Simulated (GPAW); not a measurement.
Planning a run of GPAW 26.7.0 on MgTe (F-43m). The input:

```python
import json
import numpy as np
from gpaw.mpi import world
from gpaw.response.g0w0 import G0W0

gw = G0W0('full.gpw',
    filename='gw',
    kpts=[0],
    bands=(6, 10),
    ecut=120,
    nbands=201,
    integrate_gamma='WS',
    frequencies={'type': 'nonlinear', 'domega0': 0.1, 'omega2': 15.0},
    eta=0.1,
    nblocksmax=True)
gw.calculate()
res = {mode: {k: v for k, v in r.items() if k != 'sigma_eskwn'}
       for mode, r in gw.all_results.items()}

if world.rank == 0:
    with open('result.json', 'w') as f:
        json.dump(res, f, default=lambda x: x.tolist())
```

```sh
mpirun -n 4 gpaw python run.py
```

The stored states that it reads are on a 4×4×4 mesh. Symmetry: F-43m, No. 216, cubic system. Conventional cell: a = 6.464 Å, b = 6.464 Å, c = 6.464 Å, α = 90.00°, β = 90.00°, γ = 90.00°. Mg has 4 Te at 2.80 Å nearest. Te has 4 Mg at 2.80 Å nearest. Farther neighbours and most contacts between anions are not listed.

How long will it take on 4 MPI ranks of Arm Neoverse V2, shared host, and how much memory?

It took 87 s; on shared hardware allow 43 s to 2.9 min. Peak host memory was 2.0 GiB.

The screening grows as filled bands × empty bands × pairs of k points, times the square of the screening basis for the matrix.

[Paths, hosts, dates, memory and timing lines, banners, echoed tables and standing remarks are left out of the program output.]

[Logs are printed without paths, hosts, clocks, repeated set-up lines and the standing remarks that a program may print on its own settings, such as how far it seeks lower states.]

[Runs of the session that timed out or met a known fault of the program may be left out.]

[Hosts, paths, dates, database ids (printed as entryN), source tags and the programs' standing remarks are cut or masked in the printed files.]
